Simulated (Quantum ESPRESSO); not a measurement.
# Core-hole calculation of the P L₃ edge in SnP (Fm-3m)

What does one-electron theory with a core hole give for the P L₃ edge of SnP (Fm-3m)?

Program: Quantum ESPRESSO 7.5. Level of theory: X-ray absorption near-edge structure, plane-wave PAW LDA, one-electron final states by a Lanczos continued fraction. Results are calculated unless marked as measured.

**1. Starting point**

The structure is cubic, space group Fm-3m (No. 225). Conventional cell: a = 5.559 Å, b = 5.559 Å, c = 5.559 Å, α = 90.00°, β = 90.00°, γ = 90.00°. Nearest to Sn lie 6 P at 2.78 Å. Nearest to P lie 6 Sn at 2.78 Å. Farther neighbours are not listed.

**2. The field without a hole**

A plain self-consistent run shows whether there is a gap, which decides the set-up of the core-hole run.

The PAW data sets are made with ld1.x, with reconstruction data.

File scf.in:

```
&control
   calculation='scf', prefix='x', pseudo_dir='../pp', outdir='tmp', tprnfor=.true.
/
&system
   ibrav=0, nat=2, ntyp=2, nbnd=14
   ecutwfc=47, ecutrho=280
   occupations='smearing', smearing='mv', degauss=0.015
/
&electrons
   conv_thr=2.0e-08, electron_maxstep=120
   mixing_beta=0.5
/
ATOMIC_SPECIES
Sn 1.0 Sn.lda-dn-kjpaw.UPF
P3 1.0 P.lda-n-kjpaw.UPF
CELL_PARAMETERS angstrom
  0.00000000 2.77933635 2.77933635
  2.77933635 0.00000000 2.77933635
  2.77933635 2.77933635 0.00000000
ATOMIC_POSITIONS crystal
Sn   0.50000000 0.50000000 0.50000000
P3   0.00000000 0.00000000 0.00000000
K_POINTS automatic
8 8 8 0 0 0
```

Launch:

```console
> OMP_NUM_THREADS=1 mpirun --oversubscribe --bind-to none -np 4 pw.x -nk 4 -in scf.in > scf.out
```

Log:

```text
     [... banner and references ...]
using ibrav=0 with symmetry is DISCOURAGED, use correct ibrav instead

     G-vector sticks info
     --------------------

     Using Slab Decomposition

     bravais-lattice index     =            0
     lattice parameter (alat)  =       7.4277  a.u.
     unit-cell volume          =     289.7677 (a.u.)^3
     number of atoms/cell      =            2
     number of atomic types    =            2
     number of electrons       =        19.00
     number of Kohn-Sham states=           14
     kinetic-energy cutoff     =      47.0000  Ry
     charge density cutoff     =     280.0000  Ry
     scf convergence threshold =      2.0E-08
     mixing beta               =       0.5000
     number of iterations used =            8  plain     mixing
     Exchange-correlation= SLA  PZ   NOGX NOGC
                           (   1   1   0   0   0   0   0)

     celldm(1)=   7.427711  celldm(2)=   0.000000  celldm(3)=   0.000000
     celldm(4)=   0.000000  celldm(5)=   0.000000  celldm(6)=   0.000000

     crystal axes: (cart. coord. in units of alat)
               a(1) = (   0.000000   0.707107   0.707107 )
               a(2) = (   0.707107   0.000000   0.707107 )
               a(3) = (   0.707107   0.707107   0.000000 )

     reciprocal axes: (cart. coord. in units 2 pi/alat)
               b(1) = ( -0.707107  0.707107  0.707107 )
               b(2) = (  0.707107 -0.707107  0.707107 )
               b(3) = (  0.707107  0.707107 -0.707107 )

     PseudoPot. #1 for Sn:     Pseudo is Projector augmented-wave + core cor, Zval = 14.0

     ../pp/P.lda-n-kjpaw.UPF
     Pseudo is Projector augmented-wave + core cor, Zval =  5.0
     Shape of augmentation charge: PSQ
     Using radial grid of 1147 points,  6 beta functions with:
                l(1) =   0
                l(2) =   0
                l(3) =   1
                l(4) =   1
                l(5) =   2
                l(6) =   2
     Q(r) pseudized with 0 coefficients

     atomic species   valence    mass     pseudopotential
     Sn               14.00     1.00000     Sn( 1.00)
     P3                5.00     1.00000     P ( 1.00)

     48 Sym. Ops., with inversion, found

   Cartesian axes

     site n.     atom                  positions (alat units)
         1        Sn     tau(   1) = (   0.7071068   0.7071068   0.7071068  )
         2        P3     tau(   2) = (   0.0000000   0.0000000   0.0000000  )

     number of k points=    29  Marzari-Vanderbilt smearing, width (Ry)=  0.0150
                       cart. coord. in units 2pi/alat
        k(    1) = (   0.0000000   0.0000000   0.0000000), wk =   0.0039062
        k(    2) = (   0.0883883   0.0883883  -0.0883883), wk =   0.0312500
        k(    3) = (   0.1767767   0.1767767  -0.1767767), wk =   0.0312500
        k(    4) = (   0.2651650   0.2651650  -0.2651650), wk =   0.0312500
        k(    5) = (  -0.3535534  -0.3535534   0.3535534), wk =   0.0156250
[...]
k(   27) = (   0.0000000  -0.3535534   0.5303301), wk =   0.0937500
        k(   28) = (  -0.7071068   0.1767767  -0.0000000), wk =   0.0468750
        k(   29) = (  -0.7071068   0.3535534   0.0000000), wk =   0.0234375

     Dense  grid:    22995 G-vectors     FFT dimensions: (  40,  40,  40)

     Smooth grid:    12627 G-vectors     FFT dimensions: (  36,  36,  36)

     Initial potential from superposition of free atoms

     starting charge      18.9988, renormalised to      19.0000
     Starting wfcs are   13 randomized atomic wfcs +    1 random wfcs
     Checking if some PAW data can be deallocated...

     per-process dynamical memory:    40.5 Mb

     Self-consistent Calculation

     iteration #  1     ecut=    47.00 Ry     beta= 0.50
     Davidson diagonalization with overlap
     ethr =  1.00E-02,  avg # of iterations =  3.9

     Threshold (ethr) on eigenvalues was too large:
     Diagonalizing with lowered threshold

[...]
ethr =  2.05E-09,  avg # of iterations =  3.8

     total energy              =    -484.61433143 Ry
     estimated scf accuracy    <       0.00000004 Ry

     iteration #  7     ecut=    47.00 Ry     beta= 0.50
     Davidson diagonalization with overlap
     ethr =  2.31E-10,  avg # of iterations =  2.0

     End of self-consistent calculation

          k = 0.0000 0.0000 0.0000 (  1591 PWs)   bands (ev):

   -11.4020 -11.4020 -11.3935 -11.3935 -11.3935  -3.1205   8.1174   8.7892
     8.7892   8.7892  15.8326  15.9295  15.9295  15.9295

          k = 0.0884 0.0884-0.0884 (  1555 PWs)   bands (ev):

   -11.4039 -11.4039 -11.3928 -11.3893 -11.3893  -2.9153   6.4122   8.8078
     8.8078  10.0972  14.6238  14.6238  14.6363  16.3253

          k = 0.1768 0.1768-0.1768 (  1573 PWs)   bands (ev):

   -11.4100 -11.4100 -11.3911 -11.3775 -11.3775  -2.3113   4.3269   8.8989
     8.8989  10.9345  13.0347  13.0347  13.5779  16.8406

          k = 0.2652 0.2652-0.2652 (  1585 PWs)   bands (ev):

   -11.4165 -11.4165 -11.3897 -11.3654 -11.3654  -1.3755   2.4164   9.0934
     9.0934  11.0984  11.8414  11.8414  12.9244  18.3569

          k =-0.3536-0.3536 0.3536 (  1568 PWs)   bands (ev):

   -11.4193 -11.4193 -11.3891 -11.3603 -11.3603  -0.6334   1.3360   9.2351
     9.2351  11.0864  11.3536  11.3536  12.7010  19.9062

          k = 0.1768 0.0000 0.0000 (  1555 PWs)   bands (ev):

[...]
k = 0.2652 0.0884-0.0884 (  1565 PWs)   bands (ev):

[...]
k = 0.3536 0.1768-0.1768 (  1575 PWs)   bands (ev):

[...]
k =-0.2652-0.4419 0.4419 (  1567 PWs)   bands (ev):

[...]
k =-0.1768-0.3536 0.3536 (  1574 PWs)   bands (ev):

[...]
k =-0.0884-0.2652 0.2652 (  1573 PWs)   bands (ev):

[...]
k = 0.0000-0.1768 0.1768 (  1564 PWs)   bands (ev):

[...]
k = 0.3536 0.0000 0.0000 (  1587 PWs)   bands (ev):

[...]
k = 0.4419 0.0884-0.0884 (  1576 PWs)   bands (ev):

[...]
k =-0.1768-0.5303 0.5303 (  1586 PWs)   bands (ev):

[...]
k = 0.0000-0.3536 0.3536 (  1564 PWs)   bands (ev):

[...]
k = 0.5303-0.0000 0.0000 (  1588 PWs)   bands (ev):

[...]
k = 0.0000-0.5303 0.5303 (  1580 PWs)   bands (ev):

[...]
k =-0.7071 0.0000 0.0000 (  1588 PWs)   bands (ev):

[...]
k = 0.3536 0.1768 0.0000 (  1576 PWs)   bands (ev):

[...]
k =-0.1768-0.3536 0.5303 (  1570 PWs)   bands (ev):

[...]
k =-0.1768-0.5303 0.7071 (  1577 PWs)   bands (ev):

[...]
k =-0.0884-0.4419 0.6187 (  1581 PWs)   bands (ev):

[...]
k = 0.0000-0.3536 0.5303 (  1576 PWs)   bands (ev):

   -11.4350 -11.4027 -11.3799 -11.3759 -11.3549  -0.1113   2.4718   5.2508
     6.5868  10.5899  12.1867  15.6192  15.7777  18.3049

          k =-0.7071 0.1768-0.0000 (  1588 PWs)   bands (ev):

   -11.4531 -11.4031 -11.3887 -11.3572 -11.3473   0.1306   3.5511   4.2222
     6.0013   8.4087  13.5804  15.2326  17.8615  18.0734

          k =-0.7071 0.3536 0.0000 (  1604 PWs)   bands (ev):

   -11.4419 -11.3977 -11.3805 -11.3805 -11.3473   0.3054   2.8490   4.9845
     4.9845  10.8346  12.4074  15.7395  15.7395  19.1564

     the Fermi energy is     9.9843 ev

!    total energy              =    -484.61433144 Ry
     total all-electron energy =    -13026.070371 Ry
     estimated scf accuracy    <          2.8E-09 Ry
     smearing contrib. (-TS)   =      -0.00003579 Ry
     internal energy E=F+TS    =    -484.61429565 Ry

     The total energy is F=E-TS. E is the sum of the following terms:
     one-electron contribution =     -50.89959893 Ry
     hartree contribution      =      39.76333370 Ry
     xc contribution           =     -51.74543970 Ry
     ewald contribution        =    -110.98402199 Ry
     one-center paw contrib.   =    -310.74856874 Ry

     convergence has been achieved in   7 iterations

     Forces acting on atoms (cartesian axes, Ry/au):

     atom    1 type  1   force =    -0.00000000    0.00000000   -0.00000000
     atom    2 type  2   force =     0.00000000   -0.00000000    0.00000000

     Total force =     0.000000     Total SCF correction =     0.000000

     XML data file, charge density, pseudopotentials, collected wavefunctions

=------------------------------------------------------------------------------=
   JOB DONE.
=------------------------------------------------------------------------------=
```

Elapsed: 9.6 s, on 4 MPI ranks of Intel Xeon Platinum 8259CL at 2.50GHz (Skylake/Cascade Lake), shared host; peak memory 0.08 GiB.

Absorbing atoms carry a label of their own (element plus a letter or digit), as the spectrum program needs them as separate species.

The mesh shows no gap, so the system is treated as a metal and the core electron is put at the Fermi level (neutral cell).

**3. Spectrum without a core hole, P atom 2**

Without a hole the spectrum is the empty density of states of the right symmetry on the absorber, weighted by matrix elements. It needs only the small cell and serves as the baseline.

The absorber has 6 Sn at 2.78 Å (octahedral, site symmetry m-3m).

File xspectra.in:

```
&input_xspectra
   calculation='xanes_dipole', edge='L3'
   prefix='x', outdir='tmp', xiabs=2, xe0=9.9843
   xonly_plot=.false., x_save_file='xanes.sav'
   xniter=3000, xcheck_conv=20, xerror=0.005
   xcoordcrys=.false., xepsilon(1)=1, xepsilon(2)=0, xepsilon(3)=0
/
&plot
   xnepoint=413, xemin=-10, xemax=45, terminator=.true., cut_occ_states=.true.
   xgamma=0.4
/
&pseudos
   filecore='../P.wfc'
/
&cut_occ
   cut_desmooth=0.1, cut_stepl=0.05, cut_stepu=0.05, cut_ierror=1e-5
/
9 9 9 0 0 0
```

Launch:

```console
> OMP_NUM_THREADS=1 mpirun --oversubscribe --bind-to none -np 4 xspectra.x -nk 4 -in xspectra.in > xspectra.out
```

Log:

```text
     [... banner and references ...]
Reading input_file

     calculation: xanes_dipole

     xepsilon  [cartesian coordinates]:   1.000000   0.000000   0.000000

     xonly_plot: FALSE
        => complete calculation: Lanczos + spectrum plot

     filecore (core-wavefunction file): ../P.wfc

     main plot parameters:
        cut_occ_states: TRUE
        gamma_mode:  constant
        -> using xgamma [eV]:  0.40
        xemin [eV]: -10.00
        xemax [eV]:  45.00
        xnepoint:  413
        xe0 [eV]:   9.984300 (energy zero read in input file)

[...]
Results of STEP 1 successfully written in x_save_file
     x_save_file name:
     ->  xanes.sav
     x_save_file version:  2

     ... End STEP 1 ...

     ... Begin STEP 2 ...

     The spectrum is calculated using the following parameters:
        xe0 [eV]:    9.9843
        the occupied states are elimintate from the spectrum
        xemin [eV]: -10.00
        xemax [eV]:  45.00
        xnepoint:  413
        constant broadening parameter [eV]:    0.400
        Core level energy [eV]:  -135.0
         (from electron binding energy of neutral atoms in X-ray data booklet)

     Cross-section successfully written in xanes.dat

     ... End STEP 2 ...

                                END JOB XSpectra
```

It took 4.4 min on 4 MPI ranks; peak memory 0.14 GiB.

The P L₃ spectrum, P atom 2, no core hole (energy from the energy zero of the input (xe0, at the border of filled and empty states); intensity scaled to a mean of 1 over the first 20 eV; the points at xe0, where the cut of filled states can leave a spike, are interpolated):

```tsv
E (eV)	intensity
-2.0	0.06
-1.0	0.13
0.0	0.70
1.0	0.74
2.0	0.50
3.0	0.60
4.0	0.94
5.0	0.73
6.0	0.70
7.0	0.70
8.0	0.68
9.0	0.75
10.0	0.84
11.0	0.90
12.0	1.16
13.0	1.25
14.0	1.21
15.0	1.16
16.0	1.84
17.0	1.39
18.0	1.29
19.0	1.46
20.0	1.25
21.0	1.73
22.0	1.90
23.0	1.55
24.0	2.26
25.0	2.04
26.0	1.97
27.0	1.45
28.0	1.69
29.0	1.27
30.0	1.16
31.0	1.17
32.0	1.35
```

Main maxima below 24 eV (height): 0.4 eV (1.00), 13.2 eV (1.27), 15.9 eV (1.87), 18.8 eV (1.49), 21.0 eV (1.73), 21.9 eV (1.90) and 23.8 eV (2.30). At an L edge the dipole rule allows s and d final states: the first features are the absorber's empty s states, and d weight takes over some eV higher.

**4. Another broadening**

The final state's lifetime shortens with energy, so measured features broaden above the edge; the saved Lanczos coefficients are redrawn with a width that grows.

File xspectra_plot.in:

```
&input_xspectra
   calculation='xanes_dipole', edge='L3'
   prefix='x', outdir='tmp', xiabs=2, xe0=9.9843
   xonly_plot=.true., x_save_file='xanes.sav'
   xniter=3000, xcheck_conv=20, xerror=0.005
   xcoordcrys=.false., xepsilon(1)=1, xepsilon(2)=0, xepsilon(3)=0
/
&plot
   xnepoint=413, xemin=-10, xemax=45, terminator=.true., cut_occ_states=.true.
   gamma_mode='variable', gamma_energy(1)=4, gamma_energy(2)=25, gamma_value(1)=0.3, gamma_value(2)=2.5
/
&pseudos
   filecore='../P.wfc'
/
&cut_occ
   cut_desmooth=0.1, cut_stepl=0.05, cut_stepu=0.05, cut_ierror=1e-5
/
9 9 9 0 0 0
```

Launch:

```console
> OMP_NUM_THREADS=1 xspectra.x -in xspectra_plot.in > xspectra_plot.out
```

Log:

```text
     [... banner and references ...]
Reading input_file
     -------------------------------------------------------------------------

     calculation: xanes_dipole

     xonly_plot: TRUE
        => only the spectrum plot

     main plot parameters:
        cut_occ_states: TRUE
        gamma_mode:  variable
        -> first, constant up to point ( 4.00, 0.30) [eV]
        -> then, linear up to point (25.00, 2.50) [eV]
        -> finally, constant up to xemax
        xemin [eV]: -10.00
        xemax [eV]:  45.00
        xnepoint:  413
[...]
xemin [eV]: -10.00
        xemax [eV]:  45.00
        xnepoint:  413
        energy-dependent broadening parameter:
         -> first, constant up to point ( 4.00, 0.30) [eV]
         -> then, linear up to point (25.00, 2.50) [eV]
         -> finally, constant up to xemax
        Core level energy [eV]:  -135.0
         (from electron binding energy of neutral atoms in X-ray data booklet)

     Cross-section successfully written in xanes.dat

     -------------------------------------------------------------------------
                                END JOB XSpectra
     -------------------------------------------------------------------------
[key lines of the parts left out:]
Fermi level [eV]:  10.2261
```

Elapsed: 44 s, on 1 MPI rank; peak memory 0.18 GiB.

With a Lorentzian half width 0.3 eV up to 4 eV, rising linearly to 2.5 eV at 25 eV, the maxima are 0.4 eV (1.14), 4.2 eV (1.06), 7.5 eV (0.76) and 16.2 eV (1.42).

**5. Supercell without a hole, the energy reference**

The photon energy needs a difference of total energies, so the cell and mesh of the coming hole run are first run without a hole.

File scf.in:

```
&control
   calculation='scf', prefix='x', pseudo_dir='../pp', outdir='tmp', tprnfor=.true.
/
&system
   ibrav=0, nat=8, ntyp=2, nbnd=47
   ecutwfc=47, ecutrho=280
   occupations='smearing', smearing='mv', degauss=0.015
/
&electrons
   conv_thr=8.0e-08, electron_maxstep=120
   mixing_beta=0.5
/
ATOMIC_SPECIES
Sn 1.0 Sn.lda-dn-kjpaw.UPF
P 1.0 P.lda-n-kjpaw.UPF
CELL_PARAMETERS angstrom
  0.00000000 0.00000000 5.55867269
  5.55867269 0.00000000 0.00000000
  0.00000000 5.55867269 0.00000000
ATOMIC_POSITIONS crystal
Sn   0.50000000 0.50000000 0.50000000
Sn   0.50000000 0.00000000 0.00000000
Sn   0.00000000 0.00000000 0.50000000
Sn   0.00000000 0.50000000 0.00000000
P    0.00000000 0.00000000 0.00000000
P    0.00000000 0.50000000 0.50000000
P    0.50000000 0.50000000 0.00000000
P    0.50000000 0.00000000 0.50000000
K_POINTS automatic
5 5 5 0 0 0
```

Launch:

```console
> OMP_NUM_THREADS=1 mpirun --oversubscribe --bind-to none -np 4 pw.x -nk 4 -in scf.in > scf.out
```

Log:

```text
     [... banner and references ...]
[banner, memory and clock lines left out]
Found identity + (  0.0000  0.5000  0.5000) symmetry
     This is a supercell, fractional translations are disabled
     using ibrav=0 with symmetry is DISCOURAGED, use correct ibrav instead

     G-vector sticks info

     bravais-lattice index     =            0
     lattice parameter (alat)  =      10.5044  a.u.
     unit-cell volume          =    1159.0706 (a.u.)^3
[...]
atom    1 type  1   force =     0.00000000    0.00000000    0.00000000
     atom    2 type  1   force =     0.00000000    0.00000000    0.00000000
     atom    3 type  1   force =     0.00000000    0.00000000    0.00000000
[...]
atom    7 type  2   force =     0.00000000    0.00000000    0.00000000
     atom    8 type  2   force =     0.00000000    0.00000000    0.00000000

     Total force =     0.000000     Total SCF correction =     0.000000

     XML data file, charge density, pseudopotentials, collected wavefunctions
[key lines of the parts left out:]
!    total energy              =   -1938.45796998 Ry
the Fermi energy is    10.0555 ev
convergence has been achieved in   9 iterations
```

It took 44 s on 4 MPI ranks; peak memory 0.19 GiB; 2.9 min of CPU time.

Reference energy: -708914.873 eV with the cores included.

[end of part 1 of 3]

[Banner, clock and machine lines of the logs are left out without a mark of their own.]

[Logs are printed without paths, hosts, clocks, repeated set-up lines and the standing remarks that a program may print on its own settings, such as how far it seeks lower states.]

[Hosts, paths, dates, database ids (printed as entryN), source tags and the programs' standing remarks are cut or masked in the printed files.]

[Lists of maxima count a maximum above −3 eV only where it reaches 4 % of the highest in the window and stands out from its surroundings by 2 % of it (1.5 % where it reaches 55 %); shoulders and weaker maxima are passed over, and of the rest the first, up to two pre-edge ones and the few strongest are named.]
